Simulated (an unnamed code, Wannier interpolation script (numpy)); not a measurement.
## HfOs: Hall response under strain

Aim: follow the Hall conductivities of HfOs as the cell is strained.

Method: PBE, plane waves, spinors with spin–orbit coupling; Wannier interpolation on the unnamed code's states.

This is a report of a sequence of runs, with most program output left out.

### Step 1. Starting point

The structure is cubic, space group Pm-3m (No. 221). Conventional cell: a = 3.239 Å, b = 3.239 Å, c = 3.239 Å, α = 90.00°, β = 90.00°, γ = 90.00°. Hf has 8 Os at 2.81 Å nearest. Os has 8 Hf at 2.81 Å nearest. Farther neighbours are not listed.

The cell is taken from the Crystallography Open Database. 

### Step 2. SCF on spinors, the unnamed code

A spin Hall current needs spin–orbit coupling here, so the states are spinors from the start. The run fixes the density and the energy scale for the windows of the Wannier step. A path through the zone is solved too, as a test for the model.

Input file input.yaml:

```yaml
crystal:
  lattice:
    - [3.239, 0.0, 0.0]
    - [0.0, 3.239, 0.0]
    - [0.0, 0.0, 3.239]
  atoms:
    - { symbol: Hf, position: [0.0, 0.0, 0.0] }
    - { symbol: Os, position: [0.5, 0.5, 0.5] }
kpoints:
  mp_grid: { grid: [7, 7, 7] }
  band_path:
    path:
      - [0.0, 0.0, 0.0]
      - [0.0, 0.5, 0.0]
      - [0.5, 0.5, 0.0]
      - [0.0, 0.0, 0.0]
      - [0.5, 0.5, 0.5]
      - [0.0, 0.5, 0.0]
    npoints: 15
scf:
  occupations: { method: fermi_dirac, width: 0.05 }
  n_extra_bands: 26
  max_iter: 120
hamiltonian:
  xc: pbe
magnetization:
  noncollinear: true
  spin_orbit: true
output:
  write_bands: true
  eigenvalues: true
checkpoint:
  write: ck
```

On the command line:

```console
> dft run input.yaml --threads 2 --pin off --max-ram 5120MiB --backend cpu --events-out ev --progress --plain --runs-dir out
```

Elapsed: 18 s, on 2 threads of Arm Neoverse V1, shared host; peak memory 0.51 GiB.

Numbers from this step:

```yaml
fermi_energy: 23.52 eV
```

The run, held to time reversal, converged; its Fermi energy lies at 23.52 eV on this program's zero.

### Step 3. Overlaps and projections

Hall sums need up to millions of k-points, far too many to solve directly. Wannier functions carry the Hamiltonian from a coarse mesh to any point. States in the frozen window are kept exactly on the mesh, and the wide outer window gives the s and p orbitals states to project on.

Trial orbitals: Hf 6s, Hf 6p, Hf 5d, Os 6s, Os 6p and Os 5d (36 spinor functions). The windows are counted from the Fermi energy of the run before: outer to 37.6 eV above it, frozen to 3.0 eV.

input.yaml, the sections that differ from step 2:

```yaml
kpoints:
  mp_grid: { grid: [7, 7, 7] }
checkpoint:
  read: ck
output:
  wannier:
    kmesh: [4, 4, 4]
    projections:
      - { species: Hf, l: s, shell: 6 }
      - { species: Hf, l: p, shell: 6 }
      - { species: Hf, l: d, shell: 5 }
      - { species: Os, l: s, shell: 6 }
      - { species: Os, l: p, shell: 6 }
      - { species: Os, l: d, shell: 5 }
    seedname: w
    disentanglement:
      window: [14.67, 61.16]
      frozen_window: [14.67, 26.52]
      conv_tol: 1.0e-07
      mix: 1.0
    minimise: true
    conv_tol: 1.0e-05
    max_iter: 1500
    write_tb: true
# crystal, scf, hamiltonian, magnetization: as in step 2
```

Run time: 39 s. Hardware: 2 threads; peak memory 0.76 GiB.

Numbers from this step:

| Quantity | Value |
| --- | --- |
| gauge-invariant spread | 34.84 Å² |
| total spread | 41.84 Å² |
| line searches of the spread | 29 |
| subspace iterations | 60 |
| mean miss of frozen states between mesh points | 0.008343 eV |

The run warns that some states missed the solver's threshold; the test on the path below shows whether that reached the model.

### Step 4. Sums over the zone

The spin Berry curvature peaks sharply where spin–orbit coupling splits states near the Fermi energy, so the sum is repeated on finer meshes, and a temperature smooths the occupation step.

A script picks the subspace from the projections, lowers the spread by a short descent, and takes spin and orbital operators from the orthonormalised projections. Pairs of states closer than 0.02 eV are damped in the spin and orbital sums (the key broadening serves the optics alone). Meshes are rounded to multiples of the Wannier mesh, and the results are averaged over the point group, which imposes its zeros and equalities. The tops of the windows are set anew from the energies on the Wannier mesh. 

Input file berry.in:

```
seed = w
model = projections
fermi_energy = 23.51544
temperature = 300
threads = 2
electrons = 12
meshes = 20 20 20  44 44 44  64 64 64
reduce_mesh = true
outer_window = 14.67 60.25
frozen_window = 14.67 26.52
subspace_iterations = 15
spread_steps = 150
start = atomic
broadening = 0.1
bands_file = bands.tsv
path = 0 0 0  0 0.5 0  0.5 0.5 0  0 0 0  0.5 0.5 0.5  0 0.5 0
check_window = 1.5
```

On the command line:

```console
> python berry.py berry.in
```

Run time: 43 s. Hardware: 2 threads; peak memory 0.36 GiB; 77 s of CPU time.

Counting electrons on the dense mesh moves the Fermi energy by +248 meV from the typed one; the mesh and smearing of the self-consistent run and the miss of the model all enter. All sums of the script use the moved value.

The model follows the run's bands within 1.5 eV of the Fermi energy to 32 meV r.m.s. and 141 meV at worst, inside the 50 and 400 meV that were set as limits.

On the meshes from coarse to fine the spin Hall component z:xy at 300 K reads 85, 88 and 84 (hbar/e) S/cm. The last step changes it by about 5 %.

T = 300 K, mesh [64, 64, 64]. The spin Hall conductivity, z:xy = x:yz = y:zx by shift of the Fermi energy, zero at the neutral filling:

```csv
shift of the Fermi energy (eV),"spin Hall conductivity, z:xy = x:yz = y:zx ((hbar/e) S/cm)"
-1.50,299
-1.40,206
-1.35,174
-1.25,130
-1.20,116
-1.10,108
-1.00,138
-0.95,161
-0.85,189
-0.75,184
-0.70,191
-0.60,203
-0.55,196
-0.45,165
-0.35,139
-0.30,127
-0.20,106
-0.10,95.5
-0.05,90.1
0.00,83.8
0.05,77.6
0.10,73.7
0.20,72.3
0.30,70.7
0.35,74.3
0.45,105
0.55,137
0.60,202
0.70,504
0.75,583
0.85,477
0.95,577
1.00,614
1.10,769
1.20,908
1.25,950
1.35,997
1.40,993
1.50,963
```

### Step 5. The state with spin–orbit coupling, the unnamed code

The cell is changed (volume strain +0.060, counted from the unstrained cell), and the chain is run anew.

The cell differs from the one that the last finished run ended in (a 3.239 → 3.303 Å, b 3.239 → 3.303 Å, c 3.239 → 3.303 Å).

input.yaml, the sections that differ from step 3:

```yaml
crystal:
  lattice:
    - [3.30252593, 0.0, 0.0]
    - [0.0, 3.30252593, 0.0]
    - [0.0, 0.0, 3.30252593]
  atoms:
    - { symbol: Hf, position: [0.0, 0.0, 0.0] }
    - { symbol: Os, position: [0.5, 0.5, 0.5] }
kpoints:
  mp_grid: { grid: [6, 6, 6] }
  band_path:
    path:
      - [0.0, 0.0, 0.0]
      - [0.0, 0.5, 0.0]
      - [0.5, 0.5, 0.0]
      - [0.0, 0.0, 0.0]
      - [0.5, 0.5, 0.5]
      - [0.0, 0.5, 0.0]
    npoints: 15
output:
  write_bands: true
  eigenvalues: true
checkpoint:
  write: ck
# scf, hamiltonian, magnetization: as in step 3
```

On the command line:

```console
> dft run input.yaml --threads 2 --pin off --max-ram 5120MiB --backend cpu --events-out ev --progress --plain --runs-dir out
```

Run time: 19 s. Hardware: 2 threads; peak memory 0.52 GiB.

Read from the output:

```
Fermi energy : 22.54 eV
```

The run, held to time reversal, converged; its Fermi energy lies at 22.54 eV on this program's zero.

### Step 6. Wannier functions

The Wannier step is made anew for this run.

Trial orbitals: Hf 6s, Hf 6p, Hf 5d, Os 6s, Os 6p and Os 5d (36 spinor functions). The windows are counted from the Fermi energy of the run before: outer to 36.2 eV above it, frozen to 3.0 eV.

input.yaml, the sections that differ from step 5:

```yaml
kpoints:
  mp_grid: { grid: [6, 6, 6] }
checkpoint:
  read: ck
output:
  wannier:
    kmesh: [4, 4, 4]
    projections:
      - { species: Hf, l: s, shell: 6 }
      - { species: Hf, l: p, shell: 6 }
      - { species: Hf, l: d, shell: 5 }
      - { species: Os, l: s, shell: 6 }
      - { species: Os, l: p, shell: 6 }
      - { species: Os, l: d, shell: 5 }
    seedname: w
    disentanglement: { window: [13.46, 58.75], frozen_window: [13.46, 25.54] }
# crystal, scf, hamiltonian, magnetization: as in step 5
```

Elapsed: 35 s, on 2 threads; peak memory 0.77 GiB; 65 s of CPU time.

The run warns that some states missed the solver's threshold; the test on the path below shows whether that reached the model.

The run wrote the overlaps, projections and energies for the next step.

### Step 7. Berry-phase sums

The script again builds its own model from the overlaps and sums it.

Input file berry.in:

```
seed = w
model = projections
fermi_energy = 22.53572
temperature = 300
threads = 2
electrons = 12
meshes = 20 20 20  44 44 44  64 64 64
reduce_mesh = true
outer_window = 13.46 57.48
frozen_window = 13.46 25.54
subspace_iterations = 15
spread_steps = 150
start = atomic
l_leaves_out = 2 5  # p shells of the metals
broadening = 0.05
bands_file = bands.tsv
path = 0 0 0  0 0.5 0  0.5 0.5 0  0 0 0  0.5 0.5 0.5  0 0.5 0
check_window = 1.5
```

On the command line:

```console
> python berry.py berry.in
```

The job ended after 54 s (2 threads; peak memory 0.45 GiB).

The model's Fermi energy had to move by over 0.25 eV to hold the electrons, so its sums are not taken as properties.

Numbers from this step:

```
least singular value of the projections            : 0.05069
miss along the path near the Fermi energy, r.m.s.  : 0.03075 eV
miss along the path near the Fermi energy, largest : 0.1206 eV
```

### Step 8. SCF on spinors, the unnamed code

The cell is changed (volume strain -0.060, counted from the unstrained cell), and the chain is run anew.

The cell differs from the one that the last finished run ended in (a 3.303 → 3.173 Å, b 3.303 → 3.173 Å, c 3.303 → 3.173 Å).

input.yaml, the sections that differ from step 6:

```yaml
crystal:
  lattice:
    - [3.17287941, 0.0, 0.0]
    - [0.0, 3.17287941, 0.0]
    - [0.0, 0.0, 3.17287941]
  atoms:
    - { symbol: Hf, position: [0.0, 0.0, 0.0] }
    - { symbol: Os, position: [0.5, 0.5, 0.5] }
kpoints:
  mp_grid: { grid: [7, 7, 7] }
  band_path:
    path:
      - [0.0, 0.0, 0.0]
      - [0.0, 0.5, 0.0]
      - [0.5, 0.5, 0.0]
      - [0.0, 0.0, 0.0]
      - [0.5, 0.5, 0.5]
      - [0.0, 0.5, 0.0]
    npoints: 15
output:
  write_bands: true
  eigenvalues: true
checkpoint:
  write: ck
# scf, hamiltonian, magnetization: as in step 6
```

On the command line:

```console
> dft run input.yaml --threads 2 --pin off --max-ram 5120MiB --backend cpu --events-out ev --progress --plain --runs-dir out
```

It took 17 s on 2 threads; peak memory 0.5 GiB.

This step gave:

| Property | Result |
| --- | --- |
| Fermi energy | 25.31 eV |

The run, held to time reversal, converged; its Fermi energy lies at 25.31 eV on this program's zero.

### Step 9. Wannier functions

Trial orbitals: Hf 6s, Hf 6p, Hf 5d, Os 6s, Os 6p and Os 5d (36 spinor functions). The windows are counted from the Fermi energy of the run before: outer to 39.2 eV above it, frozen to 3.0 eV.

input.yaml, the sections that differ from step 8:

```yaml
kpoints:
  mp_grid: { grid: [7, 7, 7] }
checkpoint:
  read: ck
output:
  wannier:
    kmesh: [4, 4, 4]
    projections:
      - { species: Hf, l: s, shell: 6 }
      - { species: Hf, l: p, shell: 6 }
      - { species: Hf, l: d, shell: 5 }
      - { species: Os, l: s, shell: 6 }
      - { species: Os, l: p, shell: 6 }
      - { species: Os, l: d, shell: 5 }
    seedname: w
    disentanglement: { window: [16.05, 64.54], frozen_window: [16.05, 28.31] }
# crystal, scf, hamiltonian, magnetization: as in step 8
```

Wall time 31 s (2 threads); peak memory 0.74 GiB.

The run warns that some states missed the solver's threshold; the test on the path below shows whether that reached the model.

The run wrote the overlaps, projections and energies for the next step.

### Step 10. Sums over the zone

Input file berry.in:

```
seed = w
model = projections
fermi_energy = 25.31252
temperature = 300
threads = 2
electrons = 12
meshes = 20 20 20  44 44 44  68 68 68
reduce_mesh = true
outer_window = 16.05 63.43
frozen_window = 16.05 28.31
subspace_iterations = 15
spread_steps = 150
start = atomic
broadening = 0.1
bands_file = bands.tsv
path = 0 0 0  0 0.5 0  0.5 0.5 0  0 0 0  0.5 0.5 0.5  0 0.5 0
check_window = 1.5
```

On the command line:

```console
> python berry.py berry.in
```

Wall time 53 s (2 threads); peak memory 0.43 GiB; 90 s of CPU time.

Counting electrons on the dense mesh moves the Fermi energy by +201 meV from the typed one; the mesh and smearing of the self-consistent run and the miss of the model all enter. All sums of the script use the moved value.

The model follows the run's bands within 1.5 eV of the Fermi energy to 36 meV r.m.s. and 154 meV at worst, inside the 50 and 400 meV that were set as limits.

On the meshes from coarse to fine the spin Hall component z:xy at 300 K reads 79, 79 and 79 (hbar/e) S/cm. The last step changes it by under 1 %, so at the Fermi energy the sum has settled for this model.

### Step 11. The runs together

```csv
run,spin Hall conductivity ((hbar/e) S/cm),"miss along the path near the Fermi energy, r.m.s. (eV)",core-minutes
unstrained,84,0.0320,3.3
volume strain -0.060,79,0.0358,3.4
```

The runs together, line z:xy. The spin Hall conductivity, z:xy by shift of the Fermi energy, zero at the neutral filling; values in (hbar/e) S/cm:

```csv
shift of the Fermi energy (eV),unstrained,volume strain -0.060
-1.50,299,188
-1.40,206,131
-1.30,149,102
-1.20,116,112
-1.10,108,136
-1.00,138,158
-0.90,181,164
-0.80,187,189
-0.65,202,183
-0.55,196,149
-0.45,165,122
-0.35,139,106
-0.25,116,93.8
-0.15,100,85.4
-0.05,90.1,80.3
0.00,83.8,79.1
0.05,77.6,78.2
0.15,73,80.6
0.25,70.9,86.4
0.35,74.3,102
0.45,105,134
0.55,137,202
0.65,337,403
0.80,478,843
0.90,531,648
1.00,614,621
1.10,769,698
1.20,908,919
1.30,984,1059
1.40,993,1134
1.50,963,1109
```

The three components z:xy, x:yz and y:zx, in (ħ/e) S/cm:

```csv
run,z:xy,x:yz,y:zx
unstrained,84,84,84
volume strain -0.060,79,79,79
```

### Step 12. Summary of results

| Item | Value |
| --- | --- |
| spin Hall conductivity z:xy, unstrained | 84 (hbar/e) S/cm |
| spin Hall conductivity z:xy, volume strain -0.060 | 79 (hbar/e) S/cm |

In words: The three components, equal by symmetry, span 79 to 84 (ħ/e) S/cm over the 2 runs whose values stand. Atoms moved with the cell and were not relaxed. Some of the Wannier steps also ran the program's own minimisation, which adds to their cost and isn't used in the sums. Only the intrinsic part is computed; wherever there are carriers, scattering adds side-jump and skew parts of either sign.

[Logs and program files are shortened in this print: banners, set-up blocks, solver, clock and traceback lines can be left out without a mark of their own.]

[Logs are printed without paths, hosts, clocks, repeated set-up lines and the standing remarks that a program may print on its own settings, such as how far it seeks lower states.]

[Hosts, paths, dates, database ids (printed as entryN), source tags and the programs' standing remarks are cut or masked in the printed files.]

[Where a cell is said to come from a database of computed structures, the database is the Materials Project.]

[Lattice constants of own cells that a recipe calls measured were typed without a cited source.]
